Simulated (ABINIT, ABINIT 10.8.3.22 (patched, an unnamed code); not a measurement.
# LiBr (Fm-3m): one start, several treatments of the self-energy

How much does the gap of LiBr (Fm-3m) depend on the approximation to the self-energy?

Main program and level: ABINIT 10.8.3.22 (patched build); PBE and many-body steps on it, plane waves.

This is a report of a sequence of runs, with most program output left out.

## (1) The structure

It takes space group Fm-3m (No. 225, cubic). Conventional cell: a = 5.501 Å, b = 5.501 Å, c = 5.501 Å, α = 90.00°, β = 90.00°, γ = 90.00°. Nearest to Li lie 6 Br at 2.75 Å. Nearest to Br lie 6 Li at 2.75 Å. Farther neighbours and most contacts between anions are not listed.

The cell and positions come from the Crystallography Open Database and are kept as given unless a step says otherwise.

## (2) Empty states on the mesh, 4×4×4 mesh, 141 bands

This step: ABINIT 10.8.3.22 (patched build); DFT, PBE, plane waves, norm-conserving pseudopotentials.

The sums over transitions need many empty states on a uniform mesh; this step solves for them.

File run.abi:

```
acell 3*1.0 Angstrom
rprim 
  0.000000000000 2.750650000000 2.750650000000
  2.750650000000 0.000000000000 2.750650000000
  2.750650000000 2.750650000000 0.000000000000
ntypat 2
znucl 3 35
natom 2
typat 1 2
xred 
  0.000000000000 0.000000000000 0.000000000000
  0.500000000000 0.500000000000 0.500000000000
pp_dirpath "pseudos"
pseudos "Li.upf, Br.upf"
ecut 33
ngkpt 4 4 4
nshiftk 1
shiftk 0 0 0
kptopt 1
chksymbreak 0
iscf -2
irdden 1
istwfk *1
nband 141
nbdbuf 12
tolwfr 1e-09
nstep 60
prtvol 0
indata_prefix "in"
outdata_prefix "out"
tmpdata_prefix "tmp"
```

On the command line:

```
$ abinit run.abi > log
```

Elapsed: 2.2 min, on 1 MPI rank of Arm Neoverse V1, shared host; peak memory 0.1 GiB.

Numbers from this step:

```yaml
gap: 4.938 eV
k_of_the_valence_top: 0, 0, 0
k_of_the_conduction_bottom: 0, 0, 0
least_direct_gap: 4.938 eV
k_points_computed: 8
lowest_point_of_the_top_converged_band_above_the_valence_top: 112.4290 eV
```

On this mesh the gap is 4.938 eV.

The density comes from a self-consistent run that is not shown.

## (3) Screening, 4×4×4 mesh, 55 bands, screening to 141.5 eV

The RPA dielectric matrix is built and inverted for each q.

This step: RPA screening on PBE, plane waves, norm-conserving pseudopotentials.

run.abi, as its differences from that of step 2:

```diff
@@ -20,10 +20,11 @@
 chksymbreak 0
-iscf -2
-irdden 1
 istwfk *1
-nband 141
-nbdbuf 12
-tolwfr 1e-09
-nstep 60
-prtvol 0
+occopt 1
+irdwfk 1
+optdriver 3
+nband 55
+ecuteps 5.2
+inclvkb 2
+awtr 1
+symchi 1
 indata_prefix "in"
```

On the command line:

```
$ abinit run.abi > log
```

The job ended after 23 s (1 MPI rank; peak memory 0.22 GiB).

This step gave:

- ε∞ with local fields, on this mesh, along the program's q direction: 3.320
- the same without local fields: 3.931
- plasma frequency: 18.20 eV
- plane waves in the screening matrix: 169

Local fields lower ε∞ by 16 %. On a Γ-centred mesh this coarse the value itself is usually too large, while a short band sum pulls it down.

## (4) G0W0, Godby-Needs plasmon pole

The self-energy is evaluated for the states that the input lists, and the levels follow from it, in one-shot runs by the linearised quasiparticle equation.

This step: G0W0 on PBE, plane waves, norm-conserving pseudopotentials.

run.abi, as its differences from that of step 3:

```diff
@@ -23,8 +23,15 @@
 irdwfk 1
-optdriver 3
+optdriver 4
 nband 55
+gwcalctyp 0
+ecutsigx 33
+symsigma 1
+nkptgw 1
+kptgw 
+  0.0000000000 0.0000000000 0.0000000000
+bdgw 
+  3 9
 ecuteps 5.2
-inclvkb 2
-awtr 1
-symchi 1
+irdscr 1
+ppmodel 1
 indata_prefix "in"
```

On the command line:

```
$ abinit run.abi > log
```

The job ended after 7.4 s (1 MPI rank; peak memory 0.23 GiB).

Numbers from this step:

* G0W0 gap on the points computed: 6.946 eV
* starting gap on the mesh: 4.938 eV
* k of the valence top: 0, 0, 0
* k of the conduction bottom: 0, 0, 0
* Z at the valence top: 0.808
* Z at the conduction bottom: 0.841
* least direct G0W0 gap on the computed points: 6.946 eV

The gap on the mesh goes from 4.94 eV to 6.95 eV, a correction of +2.01 eV.

## (5) G0W0, Hybertsen-Louie plasmon pole

run.abi, as its differences from that of step 4:

```diff
@@ -35,3 +35,3 @@
 irdscr 1
-ppmodel 1
+ppmodel 2
 indata_prefix "in"
```

On the command line:

```
$ abinit run.abi > log
```

Wall time 7.2 s (1 MPI rank); peak memory 0.24 GiB.

Numbers from this step:

```
G0W0 gap on the points computed              : 7.037 eV
starting gap on the mesh                     : 4.938 eV
k of the valence top                         : 0, 0, 0
k of the conduction bottom                   : 0, 0, 0
Z at the valence top                         : 0.837
Z at the conduction bottom                   : 0.866
least direct G0W0 gap on the computed points : 7.037 eV
```

Against G0W0 in ABINIT (4×4×4 mesh, 55 bands, screening to 141.5 eV, Godby-Needs plasmon pole), the gap moves by +0.091 eV.

## (6) G0W0, von der Linden-Horsch plasmon pole

run.abi, as its differences from that of step 5:

```diff
@@ -35,3 +35,3 @@
 irdscr 1
-ppmodel 2
+ppmodel 3
 indata_prefix "in"
```

On the command line:

```
$ abinit run.abi > log
```

Wall time 4.3 s (1 MPI rank); peak memory 0.23 GiB.

This step gave:

```
G0W0 gap on the points computed              : 7.015 eV
starting gap on the mesh                     : 4.938 eV
k of the valence top                         : 0, 0, 0
k of the conduction bottom                   : 0, 0, 0
least direct G0W0 gap on the computed points : 7.015 eV
```

Against G0W0 in ABINIT (4×4×4 mesh, 55 bands, screening to 141.5 eV, Godby-Needs plasmon pole), the gap moves by +0.069 eV.

## (7) One-shot COHSEX

This step: one-shot COHSEX on PBE, plane waves, norm-conserving pseudopotentials.

run.abi, as its differences from that of step 6:

```diff
@@ -25,3 +25,3 @@
 nband 55
-gwcalctyp 0
+gwcalctyp 7
 ecutsigx 33
@@ -35,3 +35,2 @@
 irdscr 1
-ppmodel 3
 indata_prefix "in"
```

On the command line:

```
$ abinit run.abi > log
```

It took 2.4 s on 1 MPI rank; peak memory 0.17 GiB.

Numbers from this step:

- quasiparticle gap on the points computed: 8.207 eV
- starting gap on the mesh: 4.938 eV
- k of the valence top: 0, 0, 0
- k of the conduction bottom: 0, 0, 0
- least direct quasiparticle gap on the computed points: 8.207 eV

Against G0W0 in ABINIT (4×4×4 mesh, 55 bands, screening to 141.5 eV, Godby-Needs plasmon pole), the gap moves by +1.261 eV.

## (8) One-shot Hartree-Fock

This step: one-shot Hartree-Fock on PBE, plane waves, norm-conserving pseudopotentials.

run.abi, as its differences from that of step 7:

```diff
@@ -24,4 +24,4 @@
 optdriver 4
-nband 55
-gwcalctyp 7
+nband 9
+gwcalctyp 5
 ecutsigx 33
@@ -33,4 +33,4 @@
   3 9
-ecuteps 5.2
-irdscr 1
+ixc_sigma 40
+fftgw 31
 indata_prefix "in"
```

On the command line:

```
$ abinit run.abi > log
```

Wall time 2.2 s (1 MPI rank); peak memory 0.15 GiB.

This step gave:

* quasiparticle gap on the points computed: 12.71 eV
* starting gap on the mesh: 4.938 eV
* k of the valence top: 0, 0, 0
* k of the conduction bottom: 0, 0, 0
* least direct quasiparticle gap on the computed points: 12.71 eV

Against G0W0 in ABINIT (4×4×4 mesh, 55 bands, screening to 141.5 eV, Godby-Needs plasmon pole), the gap moves by +5.764 eV.

## (9) Screening, 4×4×4 mesh, 55 bands, screening to 141.5 eV

This step: RPA screening on PBE, plane waves, norm-conserving pseudopotentials.

run.abi, as its differences from that of step 8:

```diff
@@ -23,14 +23,14 @@
 irdwfk 1
-optdriver 4
-nband 9
-gwcalctyp 5
-ecutsigx 33
-symsigma 1
-nkptgw 1
-kptgw 
-  0.0000000000 0.0000000000 0.0000000000
-bdgw 
-  3 9
-ixc_sigma 40
-fftgw 31
+optdriver 3
+nband 55
+ecuteps 5.2
+inclvkb 2
+awtr 1
+symchi 1
+gwcalctyp 2
+nfreqre 16
+freqremax 40 eV
+nfreqim 8
+spmeth 1
+nomegasf 120
 indata_prefix "in"
```

On the command line:

```
$ abinit run.abi > log
```

Run time: 38 s. Hardware: 1 MPI rank; peak memory 0.28 GiB.

This step gave:

```yaml
eps_infinity_with_local_fields_on_this_mesh_along_the_program_s_q_direction: 3.329
the_same_without_local_fields: 3.943
plasma_frequency: 18.20 eV
plane_waves_in_the_screening_matrix: 169
```

## (10) G0W0, contour deformation

This step: G0W0 on PBE, plane waves, norm-conserving pseudopotentials.

run.abi, as its differences from that of step 9:

```diff
@@ -23,14 +23,14 @@
 irdwfk 1
-optdriver 3
+optdriver 4
 nband 55
+gwcalctyp 2
+ecutsigx 33
+symsigma 1
+nkptgw 1
+kptgw 
+  0.0000000000 0.0000000000 0.0000000000
+bdgw 
+  3 9
 ecuteps 5.2
-inclvkb 2
-awtr 1
-symchi 1
-gwcalctyp 2
-nfreqre 16
-freqremax 40 eV
-nfreqim 8
-spmeth 1
-nomegasf 120
+irdscr 1
 indata_prefix "in"
```

On the command line:

```
$ abinit run.abi > log
```

The job ended after 7.6 s (1 MPI rank; peak memory 0.31 GiB).

Numbers from this step:

```yaml
g0w0_gap_on_the_points_computed: 6.93 eV
starting_gap_on_the_mesh: 4.938 eV
k_of_the_valence_top: 0, 0, 0
k_of_the_conduction_bottom: 0, 0, 0
least_direct_g0w0_gap_on_the_computed_points: 6.93 eV
```

Against G0W0 in ABINIT (4×4×4 mesh, 55 bands, screening to 141.5 eV, Godby-Needs plasmon pole), the gap moves by −0.016 eV.

## (11) The runs together

Times are wall times on 1 MPI rank of Arm Neoverse V1, shared host, good to a factor of about two. A run's time includes the screening step that it read.

| run | mesh | bands | screening cutoff (eV) | DFT gap (eV) | gap on the mesh (eV) | direct (eV) | ε∞ used | time |
| --- | --- | --- | --- | --- | --- | --- | --- | --- |
| G0W0, Godby-Needs plasmon pole | 4×4×4 | 55 | 141.5 | 4.938 | 6.946 | 6.946 | 3.32 | 30 s |
| G0W0, Hybertsen-Louie plasmon pole | 4×4×4 | 55 | 141.5 | 4.938 | 7.037 | 7.037 | 3.32 | 30 s |
| G0W0, von der Linden-Horsch plasmon pole | 4×4×4 | 55 | 141.5 | 4.938 | 7.015 | 7.015 | 3.32 | 27 s |
| one-shot COHSEX | 4×4×4 | 55 | 141.5 | 4.938 | 8.207 | 8.207 | 3.32 | 25 s |
| one-shot Hartree-Fock | 4×4×4 | - | - | 4.938 | 12.710 | 12.710 | - | 2.2 s |
| G0W0, contour deformation | 4×4×4 | 55 | 141.5 | 4.938 | 6.930 | 6.930 | 3.33 | 46 s |

## (12) Summary of results

- G0W0, Godby-Needs plasmon pole: 6.946 eV
- G0W0, Hybertsen-Louie plasmon pole: 7.037 eV
- G0W0, von der Linden-Horsch plasmon pole: 7.015 eV
- one-shot COHSEX: 8.207 eV
- one-shot Hartree-Fock: 12.710 eV
- G0W0, contour deformation: 6.930 eV
- known limits: not at the basis limit; no spin-orbit coupling; coarse k mesh

**Reading.** G0W0, Hybertsen-Louie plasmon pole: +0.091 eV against G0W0, Godby-Needs plasmon pole. G0W0, von der Linden-Horsch plasmon pole: +0.069 eV against G0W0, Godby-Needs plasmon pole. One-shot COHSEX: +1.261 eV against G0W0, Godby-Needs plasmon pole. One-shot Hartree-Fock: +5.764 eV against G0W0, Godby-Needs plasmon pole. G0W0, contour deformation: −0.016 eV against G0W0, Godby-Needs plasmon pole. Bare exchange alone opens the gap to 12.71 eV; against G0W0, correlation takes back 5.76 eV. Static COHSEX lies above G0W0: it lacks the factor Z and overstates the Coulomb hole of the filled states. Bands and cutoff are finite, so the gap is not at the basis limit. The miss can reach some tenths of an eV and take either sign; the mesh is an error of its own. In the G0W0 runs levels were corrected at 1 k point alone, so a gap called «on the mesh» is the least over those, and an edge elsewhere would be missed. The 4×4×4 mesh is coarse for this cell, which bears on the long-range parts of exchange and screening. The many-body steps are scalar-relativistic: spin-orbit coupling is not in them.

[Paths, hosts, dates, memory and timing lines, banners, echoed tables and standing remarks are left out of the program output.]

[Logs are printed without paths, hosts, clocks, repeated set-up lines and the standing remarks that a program may print on its own settings, such as how far it seeks lower states.]

[Runs of the session that timed out or met a known fault of the program may be left out.]

[Hosts, paths, dates, database ids (printed as entryN), source tags and the programs' standing remarks are cut or masked in the printed files.]

[G0W0 gaps are taken among the corrected bands and points alone; a level outside them can change the order at an edge.]

[Where the unnamed code stands beside ABINIT at settings called matched, ABINIT's density can come from a denser mesh and the files from another edition; pairs whose starting gaps differed by over 0.03 eV were left out, so agreement reads better than it is.]
